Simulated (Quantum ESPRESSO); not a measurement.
# AlAs (F-43m): phonons against volume, part 5 of 9

Aim: how the vibrations of AlAs shift with volume, and the expansion that follows.

What experiment has found for this phase:
- heat capacity C_P per formula unit 45.8 J/mol/K and bulk modulus 77 GPa near room temperature (given in “High-Throughput Prediction of Finite-Temperature Properties using the Quasi-Harmonic Approximation”, 2016, arXiv:1603.06924)

Quantum ESPRESSO 7.5; DFT LDA, scalar-relativistic, plane waves, GBRV ultrasoft pseudopotentials.

So far. Step 4 (Self-consistent run): On a basis chosen for the relaxed cell the pressure is 0.0030 GPa, small enough for phonons. Step 5 (Zone-centre response): The Born charges sum to zero within 0.085 e; the rest is removed before use. Acoustic frequencies in this log differ from zero by the error of the sum rule, which ph.x does not impose.

**6. A displaced supercell**

One atom (for the harmonic constants) or a pair of atoms (for the cubic ones) is moved by a few hundredths of an ångström; the forces on all atoms give a column of force constants. The threshold is tight because the forces are small.

System of this step: AlAs. The cell holds 54 atoms: 27 Al and 27 As. Its edges and angles: a = 11.957 Å, b = 11.957 Å, c = 11.957 Å, α = 60.0°, β = 60.0°, γ = 60.0°. It derives from AlAs, repeated 3×3×3.

The input, disp-00002.in:

```
&control
   calculation = 'scf'
   prefix = 'x'
   outdir = './tmp'
   pseudo_dir = './pseudo'
   tprnfor = .true.
   disk_io = 'none'
/
&system
   ibrav = 0
   nat = 54
   ntyp = 2
   ecutwfc = 30.0
   ecutrho = 180.0
   occupations = 'fixed'
   nbnd = 110
/
&electrons
   conv_thr = 1.0d-11
   mixing_beta = 0.7
   electron_maxstep = 100
/
ATOMIC_SPECIES
 Al     26.9815  Al.upf
 As     74.9216  As.upf
CELL_PARAMETERS angstrom
     0.000000000    8.454855369    8.454855369
     8.454855369    0.000000000    8.454855369
     8.454855369    8.454855369    0.000000000
ATOMIC_POSITIONS crystal
 Al     0.000000000   0.000000000   0.000000000
 Al     0.333333333   0.000000000   0.000000000
 Al     0.666666667   0.000000000   0.000000000
 Al     0.000000000   0.333333333   0.000000000
 Al     0.333333333   0.333333333   0.000000000
 Al     0.666666667   0.333333333   0.000000000
 Al     0.000000000   0.666666667   0.000000000
 Al     0.333333333   0.666666667   0.000000000
 Al     0.666666667   0.666666667   0.000000000
 Al     0.000000000   0.000000000   0.333333333
 Al     0.333333333   0.000000000   0.333333333
 Al     0.666666667   0.000000000   0.333333333
 Al     0.000000000   0.333333333   0.333333333
 Al     0.333333333   0.333333333   0.333333333
 Al     0.666666667   0.333333333   0.333333333
 Al     0.000000000   0.666666667   0.333333333
 Al     0.333333333   0.666666667   0.333333333
 Al     0.666666667   0.666666667   0.333333333
 Al     0.000000000   0.000000000   0.666666667
 Al     0.333333333   0.000000000   0.666666667
 Al     0.666666667   0.000000000   0.666666667
 Al     0.000000000   0.333333333   0.666666667
 Al     0.333333333   0.333333333   0.666666667
 Al     0.666666667   0.333333333   0.666666667
 Al     0.000000000   0.666666667   0.666666667
 Al     0.333333333   0.666666667   0.666666667
 Al     0.666666667   0.666666667   0.666666667
 As     0.085005998   0.083333333   0.083333333
 As     0.416666667   0.083333333   0.083333333
 As     0.750000000   0.083333333   0.083333333
 As     0.083333333   0.416666667   0.083333333
 As     0.416666667   0.416666667   0.083333333
 As     0.750000000   0.416666667   0.083333333
 As     0.083333333   0.750000000   0.083333333
 As     0.416666667   0.750000000   0.083333333
 As     0.750000000   0.750000000   0.083333333
 As     0.083333333   0.083333333   0.416666667
 As     0.416666667   0.083333333   0.416666667
 As     0.750000000   0.083333333   0.416666667
 As     0.083333333   0.416666667   0.416666667
 As     0.416666667   0.416666667   0.416666667
 As     0.750000000   0.416666667   0.416666667
 As     0.083333333   0.750000000   0.416666667
 As     0.416666667   0.750000000   0.416666667
 As     0.750000000   0.750000000   0.416666667
 As     0.083333333   0.083333333   0.750000000
 As     0.416666667   0.083333333   0.750000000
 As     0.750000000   0.083333333   0.750000000
 As     0.083333333   0.416666667   0.750000000
 As     0.416666667   0.416666667   0.750000000
 As     0.750000000   0.416666667   0.750000000
 As     0.083333333   0.750000000   0.750000000
 As     0.416666667   0.750000000   0.750000000
 As     0.750000000   0.750000000   0.750000000
K_POINTS automatic
 2 2 2 0 0 0
```

The run is started by

```console
$ OMP_NUM_THREADS=1 mpirun -n 4 pw.x -nk 4 -in disp-00002.in > disp-00002.out
```

The log of the run:

```text
[banner, memory and clock lines left out]
Program PWSCF v.7.5

     Message from routine setup:
     using ibrav=0 with symmetry is DISCOURAGED, use correct ibrav instead

     G-vector sticks info

     bravais-lattice index     =            0
     lattice parameter (alat)  =      22.5954  a.u.
     unit-cell volume          =    8157.2758 (a.u.)^3
     number of atoms/cell      =           54
     number of atomic types    =            2
     number of electrons       =       216.00
     number of Kohn-Sham states=          110
     kinetic-energy cutoff     =      30.0000  Ry
     charge density cutoff     =     180.0000  Ry
     scf convergence threshold =      1.0E-11
     mixing beta               =       0.7000
     number of iterations used =            8  plain     mixing
     Exchange-correlation= SLA  PZ   NOGX NOGC
                           (   1   1   0   0   0   0   0)

     celldm(1)=  22.595401  celldm(2)=   0.000000  celldm(3)=   0.000000
     celldm(4)=   0.000000  celldm(5)=   0.000000  celldm(6)=   0.000000

     crystal axes: (cart. coord. in units of alat)
               a(1) = (   0.000000   0.707107   0.707107 )
               a(2) = (   0.707107   0.000000   0.707107 )
               a(3) = (   0.707107   0.707107   0.000000 )

     reciprocal axes: (cart. coord. in units 2 pi/alat)
               b(1) = ( -0.707107  0.707107  0.707107 )
               b(2) = (  0.707107 -0.707107  0.707107 )
               b(3) = (  0.707107  0.707107 -0.707107 )

     PseudoPot. # 1 for Al read from file:
     ./pseudo/Al.upf
     Pseudo is Ultrasoft + core correction, Zval =  3.0
     Using radial grid of  893 points,  3 beta functions with:
                l(1) =   0
                l(2) =   1
                l(3) =   2
     Q(r) pseudized with  8 coefficients,  rinner =    0.900   0.900   0.900
                                                       0.900   0.900

     PseudoPot. # 2 for As read from file:
     ./pseudo/As.upf
     Pseudo is Ultrasoft + core correction, Zval =  5.0
     Using radial grid of  875 points,  6 beta functions with:
                l(1) =   0
                l(2) =   0
                l(3) =   1
                l(4) =   1
                l(5) =   2
                l(6) =   2
     Q(r) pseudized with  8 coefficients,  rinner =    1.300   1.300   1.300
                                                       1.300   1.300

     atomic species   valence    mass     pseudopotential
     Al                3.00    26.98150     Al( 1.00)
     As                5.00    74.92160     As( 1.00)

      2 Sym. Ops. (no inversion) found

   Cartesian axes

     site n.     atom                  positions (alat units)
         1        Al     tau(   1) = (   0.0000000   0.0000000   0.0000000  )
         2        Al     tau(   2) = (   0.0000000   0.2357023   0.2357023  )
         3        Al     tau(   3) = (   0.0000000   0.4714045   0.4714045  )
         4        Al     tau(   4) = (   0.2357023   0.0000000   0.2357023  )
         5        Al     tau(   5) = (   0.2357023   0.2357023   0.4714045  )
         6        Al     tau(   6) = (   0.2357023   0.4714045   0.7071068  )
         7        Al     tau(   7) = (   0.4714045   0.0000000   0.4714045  )
         8        Al     tau(   8) = (   0.4714045   0.2357023   0.7071068  )
         9        Al     tau(   9) = (   0.4714045   0.4714045   0.9428090  )
        10        Al     tau(  10) = (   0.2357023   0.2357023   0.0000000  )
        11        Al     tau(  11) = (   0.2357023   0.4714045   0.2357023  )
        12        Al     tau(  12) = (   0.2357023   0.7071068   0.4714045  )
        13        Al     tau(  13) = (   0.4714045   0.2357023   0.2357023  )
        14        Al     tau(  14) = (   0.4714045   0.4714045   0.4714045  )
        15        Al     tau(  15) = (   0.4714045   0.7071068   0.7071068  )
        16        Al     tau(  16) = (   0.7071068   0.2357023   0.4714045  )
[...]
20        Al     tau(  20) = (   0.4714045   0.7071068   0.2357023  )
        21        Al     tau(  21) = (   0.4714045   0.9428090   0.4714045  )
        22        Al     tau(  22) = (   0.7071068   0.4714045   0.2357023  )
        23        Al     tau(  23) = (   0.7071068   0.7071068   0.4714045  )
        24        Al     tau(  24) = (   0.7071068   0.9428090   0.7071068  )
        25        Al     tau(  25) = (   0.9428090   0.4714045   0.4714045  )
        26        Al     tau(  26) = (   0.9428090   0.7071068   0.7071068  )
        27        Al     tau(  27) = (   0.9428090   0.9428090   0.9428090  )
        28        As     tau(  28) = (   0.1178511   0.1190339   0.1190339  )
        29        As     tau(  29) = (   0.1178511   0.3535534   0.3535534  )
        30        As     tau(  30) = (   0.1178511   0.5892557   0.5892557  )
        31        As     tau(  31) = (   0.3535534   0.1178511   0.3535534  )
        32        As     tau(  32) = (   0.3535534   0.3535534   0.5892557  )
        33        As     tau(  33) = (   0.3535534   0.5892557   0.8249579  )
        34        As     tau(  34) = (   0.5892557   0.1178511   0.5892557  )
        35        As     tau(  35) = (   0.5892557   0.3535534   0.8249579  )
        36        As     tau(  36) = (   0.5892557   0.5892557   1.0606602  )
        37        As     tau(  37) = (   0.3535534   0.3535534   0.1178511  )
        38        As     tau(  38) = (   0.3535534   0.5892557   0.3535534  )
        39        As     tau(  39) = (   0.3535534   0.8249579   0.5892557  )
        40        As     tau(  40) = (   0.5892557   0.3535534   0.3535534  )
        41        As     tau(  41) = (   0.5892557   0.5892557   0.5892557  )
        42        As     tau(  42) = (   0.5892557   0.8249579   0.8249579  )
        43        As     tau(  43) = (   0.8249579   0.3535534   0.5892557  )
[...]
47        As     tau(  47) = (   0.5892557   0.8249579   0.3535534  )
        48        As     tau(  48) = (   0.5892557   1.0606602   0.5892557  )
        49        As     tau(  49) = (   0.8249579   0.5892557   0.3535534  )
        50        As     tau(  50) = (   0.8249579   0.8249579   0.5892557  )
        51        As     tau(  51) = (   0.8249579   1.0606602   0.8249579  )
        52        As     tau(  52) = (   1.0606602   0.5892557   0.5892557  )
        53        As     tau(  53) = (   1.0606602   0.8249579   0.8249579  )
        54        As     tau(  54) = (   1.0606602   1.0606602   1.0606602  )

     number of k points=     6
                       cart. coord. in units 2pi/alat
        k(    1) = (   0.0000000   0.0000000   0.0000000), wk =   0.2500000
[...]
total energy              =   -1255.96319840 Ry
     estimated scf accuracy    <       0.00077531 Ry

     iteration #  6     ecut=    30.00 Ry     beta= 0.70
     Davidson diagonalization with overlap
     ethr =  3.59E-07,  avg # of iterations =  3.0

     total energy              =   -1255.96346542 Ry
     estimated scf accuracy    <       0.00086320 Ry

     iteration #  7     ecut=    30.00 Ry     beta= 0.70
     Davidson diagonalization with overlap
     ethr =  3.59E-07,  avg # of iterations =  2.0

     total energy              =   -1255.96355793 Ry
     estimated scf accuracy    <       0.00005065 Ry

     iteration #  8     ecut=    30.00 Ry     beta= 0.70
     Davidson diagonalization with overlap
     ethr =  2.35E-08,  avg # of iterations =  3.0

     total energy              =   -1255.96357559 Ry
     estimated scf accuracy    <       0.00000221 Ry

     iteration #  9     ecut=    30.00 Ry     beta= 0.70
     Davidson diagonalization with overlap
     ethr =  1.02E-09,  avg # of iterations =  6.0

     total energy              =   -1255.96357742 Ry
     estimated scf accuracy    <       0.00000087 Ry

     iteration # 10     ecut=    30.00 Ry     beta= 0.70
     Davidson diagonalization with overlap
     ethr =  4.01E-10,  avg # of iterations =  6.0

     total energy              =   -1255.96357751 Ry
     estimated scf accuracy    <       0.00000048 Ry

     iteration # 11     ecut=    30.00 Ry     beta= 0.70
     Davidson diagonalization with overlap
     ethr =  2.23E-10,  avg # of iterations =  2.0

     total energy              =   -1255.96357748 Ry
     estimated scf accuracy    <       0.00000014 Ry

     iteration # 12     ecut=    30.00 Ry     beta= 0.70
     Davidson diagonalization with overlap
     ethr =  6.68E-11,  avg # of iterations =  3.0

     total energy              =   -1255.96357754 Ry
     estimated scf accuracy    <       0.00000001 Ry

     iteration # 13     ecut=    30.00 Ry     beta= 0.70
     Davidson diagonalization with overlap
     ethr =  6.79E-12,  avg # of iterations =  5.0

     total energy              =   -1255.96357754 Ry
     estimated scf accuracy    <          2.3E-09 Ry

     iteration # 14     ecut=    30.00 Ry     beta= 0.70
     Davidson diagonalization with overlap
     ethr =  1.06E-12,  avg # of iterations =  5.0

     total energy              =   -1255.96357754 Ry
     estimated scf accuracy    <          1.1E-10 Ry

     iteration # 15     ecut=    30.00 Ry     beta= 0.70
     Davidson diagonalization with overlap
     ethr =  1.00E-13,  avg # of iterations =  4.0

     total energy              =   -1255.96357754 Ry
     estimated scf accuracy    <          3.8E-11 Ry

     iteration # 16     ecut=    30.00 Ry     beta= 0.70
     Davidson diagonalization with overlap
     ethr =  1.00E-13,  avg # of iterations =  1.0

     End of self-consistent calculation

          k = 0.0000 0.0000 0.0000 ( 22419 PWs)   bands (ev):

    -7.2542  -6.2944  -6.2920  -6.2912  -6.2912  -6.2912  -6.2912  -6.2904
    -6.2881  -5.9502  -5.9476  -5.9472  -5.9472  -5.9468  -5.9442  -5.3909
    -5.3898  -5.3896  -5.3883  -5.3883  -5.3881  -5.3881  -5.3879  -5.3879
    -5.3867  -5.3865  -5.3853  -0.3898  -0.3824  -0.3821  -0.3815  -0.3813
    -0.3812  -0.3812  -0.3811  -0.3809  -0.3803  -0.3799  -0.3729   0.1679
     0.1711   0.1723   0.1723   0.1723   0.1723   0.1735   0.1767   0.3893
     0.3933   0.3933   0.3933   0.3934   0.3976   1.1315   1.1324   1.1338
     1.1342   1.1349   1.1350   1.1350   1.1352   1.1359   1.1363   1.1377
     1.1385   2.9161   2.9204   2.9209   2.9211   2.9213   2.9213   2.9213
     2.9213   2.9215   2.9217   2.9222   2.9263   3.1796   3.1813   3.1840
     3.1840   3.1841   3.1844   3.1844   3.1846   3.1847   3.1847   3.1875
     3.1893   4.0686   4.0770   4.0774   4.0776   4.0777   4.0778   4.0780
     4.0783   4.0784   4.0786   4.0788   4.0790   4.0791   4.0793   4.0798
     4.0883   4.7557   4.7577   4.7598   6.6337   6.6829

          k =-0.3536-0.3536 0.3536 ( 22634 PWs)   bands (ev):

    -6.9819  -6.9819  -6.3299  -6.3276  -6.3269  -6.3269  -6.3263  -6.3241
    -5.8736  -5.8721  -5.8717  -5.8717  -5.8713  -5.8698  -5.8079  -5.4291
    -5.4279  -5.4272  -5.4272  -5.4264  -5.4254  -5.3891  -5.3880  -5.3877
[...]
4.4837   4.4870   4.4873   4.4907   6.7364   6.7886

          k =-0.7071 0.0000 0.0000 ( 22676 PWs)   bands (ev):

[...]
4.4079   4.4093   4.4094   4.4107   6.0621   6.9358

          k = 0.3536-0.3536-0.3536 ( 22634 PWs)   bands (ev):

[...]
4.4863   4.4863   4.4877   4.4916   6.7339   6.7894

          k =-0.3536-0.3536-0.3536 ( 22634 PWs)   bands (ev):

[...]
4.4829   4.4866   4.4880   4.4880   6.7329   6.7879

          k = 0.0000-0.7071 0.0000 ( 22676 PWs)   bands (ev):

[...]
0.0313   0.0359   0.0362   0.0364   0.0367   0.0369   0.0372   0.0418
     1.3769   1.3790   1.3797   1.3818   1.7406   1.7417   1.7417   1.7428
     1.9573   1.9584   1.9600   1.9606   1.9607   1.9613   1.9629   1.9637
     1.9864   1.9881   1.9882   1.9902   2.5318   2.5332   2.5820   2.5837
     2.5838   2.5854   2.5855   2.5870   2.5872   2.5889   2.7005   2.7012
     3.0215   3.0235   3.0236   3.0256   3.0596   3.0600   3.0618   3.0619
     3.0623   3.0624   3.0642   3.0650   3.4583   3.4622   3.4626   3.4631
     3.4631   3.4635   3.4640   3.4681   3.9483   3.9504   3.9521   3.9543
     4.4063   4.4092   4.4094   4.4123   6.0621   6.9358

     highest occupied, lowest unoccupied level (ev):     4.7598    6.0621

!    total energy              =   -1255.96357754 Ry
     estimated scf accuracy    <          3.7E-12 Ry

     The total energy is the sum of the following terms:
     one-electron contribution =     111.83753702 Ry
     hartree contribution      =      43.93315827 Ry
     xc contribution           =    -955.60795240 Ry
     ewald contribution        =    -456.12632044 Ry

     convergence has been achieved in  16 iterations

     Forces acting on atoms (cartesian axes, Ry/au):

     atom    1 type  1   force =     0.00186313    0.00224446    0.00224446
     atom    2 type  1   force =    -0.00204377    0.00237311    0.00237311
     atom    3 type  1   force =     0.00000145   -0.00010516   -0.00010516
     atom    4 type  1   force =    -0.00001697    0.00036713    0.00034581
     atom    5 type  1   force =    -0.00001595    0.00000432   -0.00007027
     atom    6 type  1   force =     0.00001474   -0.00006676    0.00000082
     atom    7 type  1   force =    -0.00005069    0.00009124   -0.00005233
     atom    8 type  1   force =     0.00000187    0.00001707    0.00001879
     atom    9 type  1   force =     0.00005190   -0.00005545    0.00009394
     atom   10 type  1   force =    -0.00001697    0.00034581    0.00036713
     atom   11 type  1   force =    -0.00001595   -0.00007027    0.00000432
     atom   12 type  1   force =     0.00001474    0.00000082   -0.00006676
     atom   13 type  1   force =    -0.00006617    0.00001277    0.00001277
     atom   14 type  1   force =    -0.00000223   -0.00001417   -0.00001417
     atom   15 type  1   force =     0.00006273    0.00001054    0.00001054
     atom   16 type  1   force =    -0.00000947    0.00002582   -0.00000204
[...]
atom   47 type  2   force =    -0.00010411   -0.00002248    0.00006024
     atom   48 type  2   force =    -0.00000051    0.00000611    0.00000713
     atom   49 type  2   force =     0.00000013   -0.00004496   -0.00004433
     atom   50 type  2   force =    -0.00000034    0.00000070    0.00001213
     atom   51 type  2   force =     0.00000022    0.00001057    0.00000148
     atom   52 type  2   force =     0.00000578   -0.00000005   -0.00000005
     atom   53 type  2   force =    -0.00000138    0.00000139    0.00000139
     atom   54 type  2   force =    -0.00000738    0.00000014    0.00000014

     Total force =     0.010016     Total SCF correction =     0.000003
     Message from routine punch:
     Nothing written, as per user request (disk_io='none')
```

The job ended after 9 min (4 MPI ranks of Arm Neoverse V1, shared host).

This step gave:

| Item | Value |
| --- | --- |
| gap on the k-mesh | 1.302 eV |

Force (size) by element, in eV/Å:

| element | atoms | mean | spread (r.m.s.) | least | largest |
| --- | --- | --- | --- | --- | --- |
| Al | 27 | 0.009 | 0.025 | 0.000 | 0.101 |
| As | 27 | 0.011 | 0.040 | 0.000 | 0.215 |

The atoms with the largest values:

| atom | x, y, z (Å) | force (eV/Å) |
| --- | --- | --- |
| As28 | 1.41, 1.42, 1.42 | 0.005, -0.152, -0.152 |
| Al2 | 0.00, 2.82, 2.82 | -0.053, 0.061, 0.061 |
| Al1 | 0.00, 0.00, 0.00 | 0.048, 0.058, 0.058 |
| Al4 | 2.82, 0.00, 2.82 | 0.000, 0.009, 0.009 |
| Al10 | 2.82, 2.82, 0.00 | 0.000, 0.009, 0.009 |
| As29 | 1.41, 4.23, 4.23 | -0.003, 0.008, 0.008 |
| As30 | 1.41, 7.05, 7.05 | 0.003, 0.007, 0.007 |
| As31 | 4.23, 1.41, 4.23 | 0.006, -0.004, 0.005 |

At this level the gap is 1.30 eV on the k-mesh of the self-consistent run, which can miss the band edges.

**7. Forces on a displaced cell**

One atom (for the harmonic constants) or a pair of atoms (for the cubic ones) is moved by a few hundredths of an ångström; the forces on all atoms give a column of force constants. The threshold is tight because the forces are small.

disp-00001.in, as its differences from disp-00002.in of step 6:

```diff
@@ -30,3 +30,3 @@
 ATOMIC_POSITIONS crystal
- Al     0.000000000   0.000000000   0.000000000
+ Al     0.001672664   0.000000000   0.000000000
  Al     0.333333333   0.000000000   0.000000000
@@ -57,3 +57,3 @@
  Al     0.666666667   0.666666667   0.666666667
- As     0.085005998   0.083333333   0.083333333
+ As     0.083333333   0.083333333   0.083333333
  As     0.416666667   0.083333333   0.083333333
```

The run is started by

```console
$ OMP_NUM_THREADS=1 mpirun -n 4 pw.x -nk 4 -in disp-00001.in > disp-00001.out
```

The log of the run:

```text
[banner, memory and clock lines left out]
Program PWSCF v.7.5

     Message from routine setup:
     using ibrav=0 with symmetry is DISCOURAGED, use correct ibrav instead

     G-vector sticks info

     bravais-lattice index     =            0
     lattice parameter (alat)  =      22.5954  a.u.
     unit-cell volume          =    8157.2758 (a.u.)^3
     number of atoms/cell      =           54
     number of atomic types    =            2
     number of electrons       =       216.00
[...]
atom    1 type  1   force =    -0.00020496   -0.00555155   -0.00555155
     atom    2 type  1   force =    -0.00013829    0.00033296    0.00033296
     atom    3 type  1   force =     0.00014321    0.00033083    0.00033083
[...]
atom   53 type  2   force =     0.00002488    0.00001105    0.00001105
     atom   54 type  2   force =    -0.00000006   -0.00001199   -0.00001199

     Total force =     0.009667     Total SCF correction =     0.000005
     Message from routine punch:
     Nothing written, as per user request (disk_io='none')
[key lines of the parts left out:]
!    total energy              =   -1255.96358474 Ry
convergence has been achieved in  17 iterations
```

The job ended after 9.7 min (4 MPI ranks).

[end of part 5 of 9]

[Logs are printed without paths, hosts, clocks, repeated set-up lines and the standing remarks that a program may print on its own settings, such as how far it seeks lower states.]

[Hosts, paths, dates, database ids (printed as entryN), source tags and the programs' standing remarks are cut or masked in the printed files.]

[A step with changed settings may run another functional than the one named; its input shows which.]

[Of the runs on displaced cells, only some may be shown.]
